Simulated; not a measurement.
# Sr (Fm-3m): coupling and resistivity by level of theory, part 2 of 4

Each step names its level of theory.

So far. Step 4 (Resistivity: LDA at its own relaxed cell): No band crosses the Fermi level on this mesh, so there is nothing to scatter: at this level the crystal is a semimetal or has a gap. Step 5 (Tight relaxation (PBEsol, PAW)): The largest force is now zero by symmetry and the largest stress component 0.0017 GPa, small enough for phonons.

### 6. Coupling and resistivity: PBEsol at its own relaxed cell

Level of this step: DFT PBEsol, scalar-relativistic, plane waves, PAW; PAW set soft_1.

The functional sets the lattice constant, the bands and the force constants.

File input.yaml:

```yaml
crystal:
  lattice:
    - [0.0, 2.9586581418, 2.9586581418]
    - [2.9586581418, 0.0, 2.9586581418]
    - [2.9586581418, 2.9586581418, 0.0]
  atoms:
    - { symbol: Sr, position: [0.0, 0.0, 0.0] }
kpoints:
  mp_grid: { grid: [12, 12, 12] }
hamiltonian:
  xc: pbesol
  pseudopotentials: { kind: paw, paw: { folder: soft_1 }, xc_functional: pbe }
scf:
  occupations: { method: methfessel_paxton, width: 0.2 }
output:
  eigenvalues: true
phonons:
  method: dfpt
  qmesh: [4, 4, 4]
  temperatures: { t_max: 1000, t_step: 50 }
  qpath:
    path:
      - [[0.0, 0.0, 0.0], [0.5, 0.0, 0.5], [0.625, 0.25, 0.625]]
      - [[0.375, 0.375, 0.75], [0.0, 0.0, 0.0], [0.5, 0.5, 0.5], [0.5, 0.25, 0.75], [0.5, 0.0, 0.5]]
    npoints: 6
  electrical_resistivity:
    mesh: [16, 16, 16]
    temperatures: [20.0, 50.0, 80.0, 100.0, 150.0, 200.0, 273.0, 300.0, 400.0, 500.0, 600.0, 800.0]
  superconductivity: { mesh: [16, 16, 16], eliashberg_equations: false }
```

Command:

```console
$ dft run input.yaml --threads 16 --pin off --max-ram 92160MiB --backend cuda --events-out ev --progress --plain --runs-dir out --max-vram 78GiB
```

Numbers of over 12 decimals in the logs are rounded to 6 here.

The log of the run:

```text
[...]
Crystal: 1 atoms, lattice volume = 51.798 Å³
Basis set: ecut = 420 eV, 965 PW (Γ), exchange–correlation on 60×60×60 points (8 copies of the dense FFT grid, shifted against one another)
Bands: 9, of which v1, the nominal top of the filled ones, is band 5 counted from 1 (4 counted from 0)
Symmetry: 48 space group operations
k-points: 72 of 1728
[...]
SCF iter   1: F=—  HF=-3492.229636 eV  |F-HF|=—  |Δ(HF+E_count)|=         —  Δρ=4.97e-3  dr2=1.82e-2  ethr=3.10e-3  ⟨swp⟩=6.2  Hψ=5720  notcnv=0
[...]
SCF iter   2: F=—  HF=-3492.231453 eV  |F-HF|=—  |Δ(HF+E_count)|=   1.82e-3  S|Δr|=    0.00e0  Δρ=3.37e-3  dr2=9.62e-3  ethr=1.82e-4  ⟨swp⟩=1.1  Hψ=1231  notcnv=0
[...]
SCF iter   8: F=-3492.231718 eV  HF=-3492.231718 eV  |F-HF|=9.09e-13  |Δ(HF+E_count)|=  1.96e-11  S|Δr|=    0.00e0  Δρ=6.41e-8  dr2=1.89e-12  ethr=1.00e-12  ⟨swp⟩=8.6  Hψ=5472  notcnv=0
SCF 1 converged in 8 iterations: F = -3492.231718 eV  dr2 = 1.89e-12
[...]
NSCF: frozen V_eff on 72 k-points, pencils in batches of 32, up to order 36
[...]
NSCF: frozen V_eff on 72 k-points
[...]
DFPT response loops at q = (0, 0, 0) (fractional): preconditioner auto → Kerker (q_TF=auto, 2.074 Å⁻¹) (partly filled bands, converged f_vac=0.000); β = 1.00, the filter's whole step (`scf.mixing.beta` (0.50) is not read by the response loops under this deck's `scf.mixing.preconditioner`; to damp them name `kerker` or `kerker_dos`, under which they read `scf.mixing.beta`, and type it under 1.00, their step now; both keys bind the ground state too); Anderson in place of MSR1; while a model of the screening serves, it and β = 1 on shorter waves in the place of filter and β
[...]
SCF iter   1: F=—  HF=-3492.229636 eV  |F-HF|=—  |Δ(HF+E_count)|=         —  Δρ=4.97e-3  dr2=1.82e-2  ethr=3.10e-3  ⟨swp⟩=6.2  Hψ=5720  notcnv=0
[...]
SCF iter   4: F=—  HF=-3492.231678 eV  |F-HF|=—  |Δ(HF+E_count)|=   9.64e-5  S|Δr|=    0.00e0  Δρ=2.11e-4  dr2=1.32e-5  ethr=4.48e-6  ⟨swp⟩=2.5  Hψ=1005  notcnv=0
[...]
SCF 2 converged in 8 iterations: F = -3492.231718 eV  dr2 = 1.77e-12
[...]
SCF converged after 8 iterations
[...]
the resistivity is that of a variational response, whose dependence on the energy is improved iteratively
  at the Fermi level of each mesh (of a tensor a third of its trace):
           mesh   spin    states/(eV spin)  plasma energy (eV)         λ      λ_tr    ħω_log (meV)
       16×16×16                     5.1330              2.1115    0.8663    0.9301           9.238
          8×8×8                    10.0513              2.5784    2.5969    2.3367          10.589
          4×4×4                    74.4553              2.6997   20.3394   16.1239          10.794
  resistivity on the deck's mesh, µΩ·cm:
     T (K)       trace/3  mesh converged            xx            yy            zz    lowest order   relaxation time
     20.00     5.0737e-1              no     5.0737e-1     5.0737e-1     5.0737e-1       8.0888e-1         4.8975e-1
     50.00      3.8384e0              no      3.8384e0      3.8384e0      3.8384e0        4.5710e0          3.6717e0
     80.00      7.3207e0             yes      7.3207e0      7.3207e0      7.3207e0        8.1700e0          7.0261e0
    100.00      9.3386e0              no      9.3386e0      9.3387e0      9.3386e0        1.0349e1          8.9653e0
    150.00      1.3856e1              no      1.3856e1      1.3856e1      1.3856e1        1.5386e1          1.3303e1
    200.00      1.7843e1              no      1.7843e1      1.7843e1      1.7843e1        2.0166e1          1.7142e1
    273.00      2.2910e1              no      2.2910e1      2.2910e1      2.2910e1        2.7076e1          2.2065e1
    300.00      2.4605e1              no      2.4605e1      2.4605e1      2.4605e1        2.9634e1          2.3726e1
    400.00      3.0101e1              no      3.0101e1      3.0101e1      3.0101e1        3.9021e1          2.9170e1
    500.00      3.4689e1              no      3.4689e1      3.4689e1      3.4689e1        4.8215e1          3.3776e1
    600.00      3.8577e1              no      3.8577e1      3.8577e1      3.8577e1        5.7065e1          3.7707e1
    800.00      4.5090e1              no      4.5090e1      4.5090e1      4.5090e1        7.4073e1          4.4291e1
  mean free path at 20 K (of a tensor a third of its trace): 1129 nm by what each carries, 765 by the Fermi surface alone
  Hall coefficient in a weak field at 20 K (a third of the trace): -1.970e-8 m³/C (how far it moves between the two finest meshes is not known); by each state's relaxation time: -1.995e-8 m³/C; by a constant relaxation time: -1.919e-8 m³/C
[...]
the resistivity times a path that all electrons share, by the Fermi surface of the deck's mesh alone (a third of the trace): 3.883e-15 Ω·m²
  not converged in the mesh (λ; λ_tr; the resistivity at 20 K by 10.34 %; the resistivity at 50 K by 2.65 %; the resistivity at 100 K by 6.92 %; the resistivity at 150 K by 17.22 %; the resistivity at 200 K by 23.36 %; the resistivity at 273 K by 28.66 %; the resistivity at 300 K by 29.41 %; the resistivity at 400 K by 30.42 %; the resistivity at 500 K by 29.83 %; the resistivity at 600 K by 28.30 %; the resistivity  [...]
  vibrations of 64 cells: unjudged by the run; compare a larger repeat
  the changes of the potential over all sites missed a rigid shift's by 0.00 % (the site terms' by 0.00 %)
  at the force constants' own smearing the fine mesh and the k-points of their solves give squared frequencies that differ by 0.6 % of the larger at the most, at (0, 0, 0.25)
--- Superconductivity: potentials and phonons of a 4×4×4 supercell ---
  pairing by harmonic phonons, in the closed forms alone; spin fluctuations are left out, and so is spin–orbit coupling
           mesh         λ    ħω_log (meV)  μ* declared at (meV)
       16×16×16    0.8663           9.238               10.034
          8×8×8    2.5969          10.589               10.710
          4×4×4   20.3394          10.794               10.804
  λ by the species' shares of the modes' patterns: Sr 0.8663
  transition temperature on the deck's mesh (K), isotropic and anisotropic, restricted to the Fermi surface (FSR) and over the full bandwidth (FBW), and the last with the density of states resolved in a narrower window:
        μ*   McMillan   Allen–Dynes      iso. FSR      iso. FBW    aniso. FSR    aniso. FBW  narrow window
      0.08      6.561         6.901             -             -             -             -              -
      0.10      5.862         6.139             -             -             -             -              -
      0.12      5.185         5.410             -             -             -             -              -
      0.13      4.855         5.058             -             -             -             -              -
      0.14      4.533         4.714             -             -             -             -              -
      0.16      3.910         4.055             -             -             -             -              -
      0.20      2.771         2.861             -             -             -             -              -
  not judged without the Eliashberg equations: between neighbouring meshes, the two finest first, λ moves by 199.77 % and 683.22 %
  vibrations of 64 cells: unjudged by the run; compare a larger repeat
[...]
```

The job ended after 15 s (1 × NVIDIA GB200 with 16 threads of Arm Neoverse V2, shared host; peak memory 3 GiB; 1.8 min of CPU time).

The column dr2 measures how far the density is from self-consistency, as an energy; F and HF (Harris–Foulkes) agree once it is small.

Numbers from this step:

```yaml
zero_point_energy: 0.01329 eV/cell
share_of_imaginary_modes_in_the_plain_interpolation_between_solved_wavevectors: 0
highest_frequency_solved_or_plainly_interpolated: 108.7 cm⁻¹
debye_temperature_second_moment: 138 K
resistivity_at_300_k: 24.6 μΩ cm
coupling_constant_lambda: 0.8663
density_of_states_at_the_fermi_level: 5.133 states/eV a spin and cell
log_mean_phonon_energy_omega_log: 9.238 meV
transport_coupling_constant_lambda_tr: 0.9301, 0.9301, 0.9301 (xx, yy, zz)
drude_plasma_energy: 2.112, 2.112, 2.112 eV (xx, yy, zz)
resistivity_times_mean_free_path: 38.83, 38.83, 38.83 × 10⁻¹⁶ Ω m² (xx, yy, zz)
second_moment_phonon_energy_omega: 10.03 meV
coupling_lambda_by_branch: 0.0577, 0.193, 0.616 (branches by rank of frequency)
```

Solved on the 4×4×4 mesh alone; all other wavevectors are interpolated. The phonon branches at the labelled points (cm⁻¹):

| point | branch 1 | branch 2 | branch 3 |
| --- | --- | --- | --- |
| Γ | 0 | 0 | 0 |
| halfway | 57 | 57 | 70 |
| X | 80 | 80 | 109 |
| halfway | 78 | 82 | 107 |
| U | 70 | 86 | 101 |
| jump to K | 70 | 86 | 101 |
| halfway | 32 | 62 | 77 |
| Γ | 0 | 0 | 0 |
| halfway | 34 | 34 | 73 |
| L | 50 | 50 | 99 |
| halfway | 59 | 76 | 99 |
| W | 69 | 96 | 96 |
| halfway | 75 | 85 | 105 |
| X | 80 | 80 | 109 |

The phonon branches as a text plot (rows in cm⁻¹):

```
    106 |           *****                                    ****
    102 |         **     **                                 *
     97 |                                      *************
     93 |                  **                            * *
     88 |       **        *****              **        **   *
     84 |              ***                                   **
     79 |         ******     *****                            ***
     75 |               **                  *         *      *
     70 |     ****        *                               ***
     66 |                                           ** ***
     61 |                  **  ***                    *
     57 |     **                  **               ***
     52 |                                 **     ***
     48 |   **               **                **
     43 |                         **         **
     38 |   **
     34 |                      ***          *
     29 |                           **  **
     25 | **                              **
     20 | **                      ****
     16 |
     11 |                           **  **
      7 |
      2 |*                            **
         Γ           X  U|K            Γ         L        W     X
```

The Eliashberg function α²F has structure finer than the step of the table below, so its rows give means over 0.5 meV, whole bins alone (the curve runs from 0.053 to 13.4 meV). Peaks (meV: height): α²F 10.80: 1.63, 11.12: 1.82, 12.17: 3.44; α²F tr 7.96: 0.718, 12.17: 2.61.

Eliashberg function α²F against phonon energy; means over each step:

| phonon energy (meV) | α²F | α²F tr |
| --- | --- | --- |
| 0.5 | 3.0e-5 | 3.7e-4 |
| 1.0 | 7.8e-4 | 0.00562 |
| 1.5 | 0.00353 | 0.0185 |
| 2.0 | 0.00529 | 0.0288 |
| 2.5 | 0.00697 | 0.0407 |
| 3.0 | 0.0103 | 0.0504 |
| 3.5 | 0.0181 | 0.0631 |
| 4.0 | 0.0374 | 0.0689 |
| 4.5 | 0.0881 | 0.0760 |
| 5.0 | 0.102 | 0.0841 |
| 5.5 | 0.103 | 0.0990 |
| 6.0 | 0.114 | 0.137 |
| 6.5 | 0.138 | 0.238 |
| 7.0 | 0.155 | 0.364 |
| 7.5 | 0.181 | 0.541 |
| 8.0 | 0.263 | 0.683 |
| 8.5 | 0.291 | 0.550 |
| 9.0 | 0.321 | 0.445 |
| 9.5 | 0.374 | 0.337 |
| 10.0 | 0.499 | 0.346 |
| 10.5 | 0.780 | 0.427 |
| 11.0 | 1.56 | 0.529 |
| 11.5 | 1.21 | 0.781 |
| 12.0 | 2.02 | 1.49 |
| 12.5 | 0.153 | 0.381 |
| 13.0 | 0.0148 | 0.141 |

Resistivity, by row:

| T (K) | ρ_xx (μΩ cm) | ρ_yy | ρ_zz | ρ by Ziman's lowest order, mean | ρ by relaxation times, mean | within 2 % of the coarser mesh |
| --- | --- | --- | --- | --- | --- | --- |
| 20 | 0.5074 | 0.5074 | 0.5074 | 0.8089 | 0.4898 | no |
| 50 | 3.838 | 3.838 | 3.838 | 4.571 | 3.672 | no |
| 80 | 7.321 | 7.321 | 7.321 | 8.17 | 7.026 | yes |
| 100 | 9.339 | 9.339 | 9.339 | 10.35 | 8.965 | no |
| 150 | 13.86 | 13.86 | 13.86 | 15.39 | 13.3 | no |
| 200 | 17.84 | 17.84 | 17.84 | 20.17 | 17.14 | no |
| 273 | 22.91 | 22.91 | 22.91 | 27.08 | 22.07 | no |
| 300 | 24.6 | 24.6 | 24.6 | 29.63 | 23.73 | no |
| 400 | 30.1 | 30.1 | 30.1 | 39.02 | 29.17 | no |
| 500 | 34.69 | 34.69 | 34.69 | 48.22 | 33.78 | no |
| 600 | 38.58 | 38.58 | 38.58 | 57.07 | 37.71 | no |
| 800 | 45.09 | 45.09 | 45.09 | 74.07 | 44.29 | no |

Some points of the scattering mesh along the symmetry lines, up to three branches each (those of largest λ), at most 39 rows; the frequencies are those of the scattering step, which can differ from the solved and plainly interpolated ones; single rows converge slowly. Mode couplings:

| q1 | q2 | q3 | branch | ħω (meV) | λ_q | half width (meV) |
| --- | --- | --- | --- | --- | --- | --- |
| 0.0625 | 0 | 0.0625 | 1 | 1.82 | 0.15 | 0.00801 |
| 0.0625 | 0 | 0.0625 | 2 | 1.82 | 0.15 | 0.00801 |
| 0.0625 | 0 | 0.0625 | 3 | 2.1 | 0.625 | 0.0442 |
| 0.1875 | 0 | 0.1875 | 1 | 5.51 | 0.00855 | 0.00419 |
| 0.1875 | 0 | 0.1875 | 2 | 5.51 | 0.00855 | 0.00419 |
| 0.1875 | 0 | 0.1875 | 3 | 6.53 | 0.0504 | 0.0346 |
| 0.25 | 0 | 0.25 | 1 | 7.02 | 0.00164 | 0.00131 |
| 0.25 | 0 | 0.25 | 2 | 7.02 | 0.00164 | 0.00131 |
| 0.25 | 0 | 0.25 | 3 | 8.73 | 0.00938 | 0.0115 |
| 0.375 | 0 | 0.375 | 1 | 9.15 | 0.00149 | 0.00201 |
| 0.375 | 0 | 0.375 | 2 | 9.15 | 0.00149 | 0.00201 |
| 0.375 | 0 | 0.375 | 3 | 12.16 | 0.00426 | 0.0102 |
| 0.5 | 0 | 0.5 | 1 | 9.91 | 0.0317 | 0.0502 |
| 0.5 | 0 | 0.5 | 2 | 9.91 | 0.0317 | 0.0502 |
| 0.5 | 0 | 0.5 | 3 | 13.49 | 0.0249 | 0.0731 |
| 0.5625 | 0.125 | 0.5625 | 1 | 9.56 | 0.00169 | 0.00249 |
| 0.5625 | 0.125 | 0.5625 | 2 | 10.18 | 0.00263 | 0.00439 |
| 0.5625 | 0.125 | 0.5625 | 3 | 13.26 | 0.00267 | 0.00758 |
| 0.375 | 0.375 | 0.75 | 1 | 8.62 | 0.0493 | 0.059 |
| 0.375 | 0.375 | 0.75 | 2 | 10.67 | 1.25 | 2.3 |
| 0.375 | 0.375 | 0.75 | 3 | 12.55 | 0.00362 | 0.00921 |
| 0.3125 | 0.3125 | 0.625 | 1 | 7.26 | 0.014 | 0.0119 |
| 0.3125 | 0.3125 | 0.625 | 2 | 10.95 | 23.2 | 44.9 |
| 0.3125 | 0.3125 | 0.625 | 3 | 11.34 | 0.00293 | 0.00607 |
| 0.1875 | 0.1875 | 0.375 | 1 | 4.06 | 0.0248 | 0.00659 |
| 0.1875 | 0.1875 | 0.375 | 2 | 7.67 | 0.00254 | 0.00241 |
| 0.1875 | 0.1875 | 0.375 | 3 | 9.62 | 29.5 | 44 |
| 0.0625 | 0.0625 | 0.125 | 1 | 1.21 | 0.724 | 0.017 |
| 0.0625 | 0.0625 | 0.125 | 2 | 2.66 | 0.0567 | 0.00647 |
| 0.0625 | 0.0625 | 0.125 | 3 | 3.77 | 0.706 | 0.162 |
| 0.0625 | 0.0625 | 0.0625 | 1 | 1.07 | 0.417 | 0.00768 |
| 0.0625 | 0.0625 | 0.0625 | 2 | 1.07 | 0.417 | 0.00768 |
| 0.0625 | 0.0625 | 0.0625 | 3 | 2.46 | 0.445 | 0.0433 |
| 0.1875 | 0.1875 | 0.1875 | 1 | 3.19 | 0.0685 | 0.0112 |
| 0.1875 | 0.1875 | 0.1875 | 2 | 3.19 | 0.0685 | 0.0112 |
| 0.1875 | 0.1875 | 0.1875 | 3 | 7.19 | 0.12 | 0.1 |
| 0.3125 | 0.3125 | 0.3125 | 1 | 5.03 | 0.0148 | 0.00603 |
| 0.3125 | 0.3125 | 0.3125 | 2 | 5.03 | 0.0148 | 0.00603 |
| 0.3125 | 0.3125 | 0.3125 | 3 | 10.48 | 0.143 | 0.254 |

Largest shares of lambda; single rows converge slowly. Strongest modes:

| q1 | q2 | q3 | star | branch | ħω (meV) | λ_q | half width (meV) |
| --- | --- | --- | --- | --- | --- | --- | --- |
| 0.125 | 0.3125 | -0.1875 | 24 | 3 | 11.19 | 23.49 | 47.41 |
| 0.0625 | 0.1875 | -0.5 | 48 | 3 | 12 | 9.651 | 22.4 |
| 0 | 0.1875 | -0.1875 | 12 | 3 | 9.622 | 29.47 | 44 |
| 0 | 0.3125 | -0.3125 | 12 | 2 | 10.95 | 23.23 | 44.93 |
| 0 | 0.0625 | -0.3125 | 24 | 3 | 10.89 | 10.79 | 20.61 |
| 0 | 0.125 | 0.125 | 6 | 3 | 4.256 | 42.69 | 12.47 |
| 0 | 0.1875 | -0.4375 | 24 | 3 | 12.2 | 9.035 | 21.69 |
| 0.0625 | 0.1875 | -0.5 | 48 | 2 | 8.05 | 3.412 | 3.565 |

300 K. Cumulative share of the conductivity, along x against mean free path:

| mean free path (nm) | cumulative share of the conductivity, along x |
| --- | --- |
| 2.00 | 0.00231 |
| 2.24 | 0.00337 |
| 2.51 | 0.00650 |
| 2.82 | 0.00758 |
| 3.16 | 0.00935 |
| 3.55 | 0.0118 |
| 3.98 | 0.0139 |
| 4.47 | 0.0180 |
| 5.01 | 0.0228 |
| 5.62 | 0.0302 |
| 6.31 | 0.0357 |
| 7.08 | 0.0462 |
| 7.94 | 0.0653 |
| 8.91 | 0.110 |
| 10 | 0.154 |
| 11.2 | 0.234 |
| 12.6 | 0.304 |
| 14.1 | 0.404 |
| 15.8 | 0.504 |
| 17.8 | 0.570 |
| 19.9 | 0.640 |
| 22.4 | 0.707 |
| 25.1 | 0.764 |
| 28.2 | 0.805 |
| 31.6 | 0.840 |
| 35.5 | 0.885 |
| 39.8 | 0.928 |
| 44.7 | 0.943 |
| 50.1 | 0.980 |
| 56.2 | 0.991 |
| 63.1 | 0.994 |
| 70.8 | 0.999 |

Where the two columns agree, one orientation was run: walls normal to x, wires along x. Films and wires:

| width (nm) | shape | ρ (μΩ cm) | ρ, highest of the orientations run | change from the coarser mesh (%) |
| --- | --- | --- | --- | --- |
| 3 | film | 80.6 | 80.6 | 16 |
| 3 | square wire | 182 | 182 | 3.9 |
| 5 | film | 61.6 | 61.6 | 16 |
| 5 | square wire | 120 | 120 | 3.8 |
| 8 | film | 49.4 | 49.4 | 16 |
| 8 | square wire | 84.5 | 84.5 | 4.3 |
| 13 | film | 40.7 | 40.7 | 17 |
| 13 | square wire | 61.4 | 61.4 | 5.8 |
| 20 | film | 35.3 | 35.3 | 18 |
| 20 | square wire | 48.3 | 48.3 | 8.1 |
| 40 | film | 30 | 30 | 21 |
| 40 | square wire | 36.1 | 36.1 | 14 |
| 100 | film | 26.7 | 26.7 | 25 |
| 100 | square wire | 28.9 | 28.9 | 21 |

Resistivity by mesh:

| mesh | T (K) | mean rho (μΩ cm) |
| --- | --- | --- |
| 16x16x16 | 20 | 0.5074 |
| 16x16x16 | 300 | 24.6 |
| 16x16x16 | 800 | 45.09 |
| 8x8x8 | 20 | 0.4549 |
| 8x8x8 | 300 | 17.37 |
| 8x8x8 | 800 | 34.19 |
| 4x4x4 | 20 | 0.1744 |
| 4x4x4 | 300 | 17.63 |
| 4x4x4 | 800 | 43.66 |

Harmonic mean-square displacement, third of the trace. U eq, by row:

| T (K) | Sr1 U_eq (Å²) |
| --- | --- |
| 0 | 0.00306 |
| 100 | 0.00907 |
| 300 | 0.02601 |
| 600 | 0.05178 |

By its own test the run is not converged in the mesh. λ = 0.866 and 24.6 μΩ cm at 300 K. The run's own test puts 29 % between its two finest meshes on the component of the resistivity at 300 K that moves most, so it is not converged. By the run's own test λ moves by 200 % between its two finest scattering meshes.

(Part 2 of 4 ends here.)

[Logs are printed without paths, hosts, clocks, repeated set-up lines and the standing remarks that a program may print on its own settings, such as how far it seeks lower states.]

[Hosts, paths, dates, database ids (printed as entryN), source tags and the programs' standing remarks are cut or masked in the printed files.]
